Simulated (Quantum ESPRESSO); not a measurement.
# VClO: exchange couplings by hand from total energies

Can a spin model with two couplings foretell the energy of a further order of VClO?

Program: Quantum ESPRESSO 7.5. Level of theory: PBE with U = 3.2 eV on V d (ortho-atomic projectors); plane waves with GBRV 1.5 PBE potentials, no spin-orbit coupling. Results are calculated unless marked as measured.

**1. Starting point**

Symmetry: Pmmn, No. 59, orthorhombic system. The conventional cell has a = 3.300 Å, b = 3.780 Å, c = 7.910 Å, α = 90.00°, β = 90.00°, γ = 90.00°. Nearest to V lie 4 O at 1.97 to 2.08 Å and 2 Cl at 2.36 Å. Cl has 2 V at 2.36 Å nearest. O has 4 V at 1.97 to 2.08 Å nearest. Farther neighbours and most contacts between anions are not listed.

As a file:

```cif
data_structure
_symmetry_space_group_name_H-M 'P 1'
_symmetry_Int_Tables_number 1
_cell_length_a 3.3000
_cell_length_b 3.7800
_cell_length_c 7.9100
_cell_angle_alpha 90.000
_cell_angle_beta 90.000
_cell_angle_gamma 90.000
_cell_volume 98.67
loop_
_atom_site_label
_atom_site_type_symbol
_atom_site_fract_x
_atom_site_fract_y
_atom_site_fract_z
_atom_site_occupancy
V1 V 0.00000 0.50000 0.11480 1
V2 V 0.50000 0.00000 0.88520 1
Cl3 Cl 0.50000 0.50000 0.32790 1
Cl4 Cl 0.00000 0.00000 0.67210 1
O5 O 0.50000 0.50000 0.95420 1
O6 O 0.00000 0.00000 0.04580 1
```

The cell comes from the Crystallography Open Database.

**2. The parallel order**

All energies count from this run.

Input file pw.in:

```
&CONTROL
  calculation = 'scf'
  prefix = 'pwscf'
  outdir = './tmp'
  pseudo_dir = './pseudo'
  disk_io = 'nowf'
/
&SYSTEM
  ibrav = 0
  celldm(1) = 8
  nat = 6
  ntyp = 3
  ecutwfc = 40
  ecutrho = 280
  nbnd = 38
  occupations = 'smearing'
  smearing = 'fd'
  degauss = 0.00367493
  nspin = 2
  starting_magnetization(1) = 0.1538
  starting_magnetization(2) = 0
  starting_magnetization(3) = 0
/
&ELECTRONS
  conv_thr = 1.2d-08
  electron_maxstep = 150
  mixing_beta = 0.3
/
ATOMIC_SPECIES
V      50.9415 v_pbe_v1.4.uspp.F.UPF
Cl     35.4500 cl_pbe_v1.4.uspp.F.UPF
O      15.9990 o_pbe_v1.2.uspp.F.UPF
CELL_PARAMETERS alat
   0.7795120264081    0.0000000000000    0.0000000000000
   0.0000000000000    0.8928955938857    0.0000000000000
   0.0000000000000    0.0000000000000    1.8684667057237
ATOMIC_POSITIONS crystal
V       0.0000000000    0.5000000000    0.1148000000
V       0.5000000000    0.0000000000    0.8852000000
Cl      0.5000000000    0.5000000000    0.3279000000
Cl      0.0000000000    0.0000000000    0.6721000000
O       0.5000000000    0.5000000000    0.9542000000
O       0.0000000000    0.0000000000    0.0458000000
K_POINTS automatic
8 6 4 0 0 0
HUBBARD {ortho-atomic}
U V-3d 3.2000
```

Command:

```console
$ OMP_NUM_THREADS=1 mpirun -n 4 pw.x -nk 4 -in pw.in > pw.out
```

What it wrote:

```text
Program PWSCF v.7.5 starts
     [... lines left out ...]
     number of atoms/cell      =            6
     [... lines left out ...]
     number of electrons       =        52.00
     number of Kohn-Sham states=           38
     kinetic-energy cutoff     =      40.0000  Ry
     charge density cutoff     =     280.0000  Ry
     scf convergence threshold =      1.2E-08
     [... lines left out ...]
      8 Sym. Ops., with inversion, found ( 4 have fractional translation)
     [... lines left out ...]
     number of k points=    60  Fermi-Dirac smearing, width (Ry)=  0.0037
     [... lines left out ...]
     iteration # 14     ecut=    40.00 Ry     beta= 0.30
     [... lines left out ...]
     Magnetic moment per site  (integrated on atomic sphere of radius R)
     atom   1 (R=0.192)  charge=  9.7251  magn=  1.5400
     atom   2 (R=0.192)  charge=  9.7251  magn=  1.5400
     atom   3 (R=0.230)  charge=  5.1736  magn= -0.0115
     atom   4 (R=0.230)  charge=  5.1736  magn= -0.0115
     atom   5 (R=0.192)  charge=  5.4981  magn= -0.0159
     atom   6 (R=0.192)  charge=  5.4981  magn= -0.0159
     [... lines left out ...]
     Tr[ns(  1)] (up, down, total) =   2.66062  0.65811  3.31873
     [... lines left out ...]
     Tr[ns(  2)] (up, down, total) =   2.66062  0.65811  3.31873
     [... lines left out ...]
     the Fermi energy is     7.1896 ev
!    total energy              =    -421.54379537 Ry
     estimated scf accuracy    <          2.1E-09 Ry
     smearing contrib. (-TS)   =      -0.00000000 Ry
     [... lines left out ...]
     total magnetization       =     4.00 Bohr mag/cell
     absolute magnetization    =     4.19 Bohr mag/cell
     convergence has been achieved in  14 iterations
   JOB DONE.
```

Run time: 52 s. Hardware: 4 MPI ranks of Intel Xeon 6975P-C (Granite Rapids), shared host; peak memory 0.72 GiB; 3.4 min of CPU time.

Spin moment in the atom's sphere by atom:

```
atom  spin moment in the atom's sphere (μB)
  V1                                   1.54
  V2                                   1.54
 Cl3                                  -0.01
 Cl4                                  -0.01
  O5                                  -0.02
  O6                                  -0.02
```

Numbers from this step:

```yaml
smearing_term_ts: 3.56e-8 eV
magnetization: 4 μB
absolute_magnetization: 4.188 μB
final_state: ferromagnetic
```

**3. The orders used for the fit**

The other orders were run with the same settings, on meshes that hold the same points. Free energies are divided by the number of V atoms; q is in fractions of the reciprocal vectors of the first run's cell.

| order | atoms | mesh | free energy (eV) | eV per V | largest moment (μB) |
| --- | --- | --- | --- | --- | --- |
| F ++ | 6 | 8×6×4 | -5735.3955 | -2867.6978 | 1.54 |
| AF +- | 6 | 8×6×4 | -5735.3724 | -2867.6862 | 1.52 |
| AF q=(1/2,0,0) +-+- | 12 | 4×6×4 | -11470.7933 | -2867.6983 | 1.52 |

**4. Counting neighbours**

With E = −Σ J e_i·e_j over ordered pairs of unit vectors, turning a neighbour from parallel to opposed costs 2J a V atom. So an order lies 2 Σ n J over the parallel one, n being the opposed neighbours in each shell.

```csv
shell,distance (Å),neighbours,opposed in AF +-,"opposed in AF q=(0,1/2,0) +-+-","opposed in AF q=(1/2,0,0) +-+-"
J1,3.10,4,4,2,2
J2,3.30,2,0,0,2
J3,3.78,2,0,2,0
```

Only J1 and J2 are kept.

**5. Solving**

```
2 × 4 × J1 = +11.5 meV    (AF +-)
2 × 2 × J1 + 2 × 2 × J2 = -0.6 meV    (AF q=(1/2,0,0) +-+-)
J1 = +1.44 meV
J2 = -1.59 meV
```

**6. The test**

The couplings now give the orders that were left out:

```
2 × 2 × (+1.44) = +5.8 meV    (AF q=(0,1/2,0) +-+-)
```

The runs themselves:

```csv
order,atoms,mesh,free energy (eV),eV per V,largest moment (μB),over the parallel order (meV),foretold (meV)
"AF q=(0,1/2,0) +-+-",12,8×3×4,-11470.8153,-2867.7038,1.53,-6.1,+5.8
```

**7. Outcome**

```yaml
j1_v_v_at_3p10_a: 1.44 meV
j2_v_v_at_3p30_a: -1.59 meV
largest_miss_on_the_orders_left_out: 12 meV
```

**Reading.** The model misses the order left out by 12 meV, 103 % of the largest energy difference, so it fails: these couplings alone don't describe the crystal. The largest moment changes by 1.5 % between the orders. Shells that were dropped are folded into the couplings or show in the miss.

[Logs and program files are shortened in this print: banners, set-up blocks, solver, clock and traceback lines can be left out without a mark of their own.]

[Logs are printed without paths, hosts, clocks, repeated set-up lines and the standing remarks that a program may print on its own settings, such as how far it seeks lower states.]

[Hosts, paths, dates, database ids (printed as entryN), source tags and the programs' standing remarks are cut or masked in the printed files.]

[Where a cell is said to come from a database of computed structures, the database is the Materials Project.]
